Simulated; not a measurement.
Consider LiNbO3 (R3c).

```
Li Nb O
1.0
     2.57580    1.48714    4.62300
    -2.57580    1.48714    4.62300
     0.00000   -2.97428    4.62300
Li Nb O
2 2 6
Cartesian
  0.0000 0.0000 3.9041
  0.0000 0.0000 10.8386
  0.0000 0.0000 0.0008
  0.0000 0.0000 6.9353
  -0.6338 -1.4403 5.5026
  1.5642 0.1713 5.5026
  -0.9305 1.2690 5.5026
  -1.6453 -0.2181 7.8141
  0.6338 1.5340 7.8141
  1.0116 -1.3159 7.8141
```

The cell and positions come from the Crystallography Open Database and are kept as given unless a step says otherwise. PAW set soft_2, made with PBE.

Gaps computed with an electronic-structure code without a self-energy: LDA 3.53 eV, PBE 3.58 eV, HSE06 5.03 eV and DDH-PBE0 5.23 eV.

**Question.** What gap should G0W0 on PBE give (4×4×4 mesh, 488 empty bands, screening to 160 eV, default PAW files)?

About 5.13 eV: on its mesh the run moves the gap from 3.62 eV by +1.55 eV, and the mesh misses the edges by 0.03 eV. Among the scalar-relativistic levels given, HSE06 is nearest (−0.10 eV). Bands and cutoff are finite, so the gap is not at the basis limit. The miss can reach some tenths of an eV and take either sign; the mesh is an error of its own. The many-body steps are scalar-relativistic: spin-orbit coupling is not in them.

Measured cost of this study's runs, whether or not they are used above (LiNbO3, 10 atoms, cutoff 420 eV), all on 1 × NVIDIA H100 80GB HBM3 (shared by up to 6 runs) with 3 threads of AMD EPYC 7R13 (Zen 3), shared host:

| run | level | k-mesh | empty bands | screening cutoff | frequencies | wall time |
| --- | --- | --- | --- | --- | --- | --- |
| SCF and bands | PBE | 6×6×6 | – | – | – | 6.5 s |
| G0W0 | PBE | 4×4×4 | 488 | 160 eV | contour deformation | 73 s |
| SCF and bands | HSE06 | 4×4×4 | – | – | – | 37 s |
| SCF and bands | LDA | 6×6×6 | – | – | – | 5 s |
| SCF and bands | dielectric-dependent PBE0 | 4×4×4 | – | – | – | 41 s |

[Paths, hosts, dates, memory and timing lines, banners, echoed tables and standing remarks are left out of the program output.]

[Logs are printed without paths, hosts, clocks, repeated set-up lines and the standing remarks that a program may print on its own settings, such as how far it seeks lower states.]

[Runs of the session that timed out or met a known fault of the program may be left out.]

[Cells called generated may have been cut or substituted from an entry of the Crystallography Open Database or the Materials Project.]

[Hosts, paths, dates, database ids (printed as entryN), source tags and the programs' standing remarks are cut or masked in the printed files.]
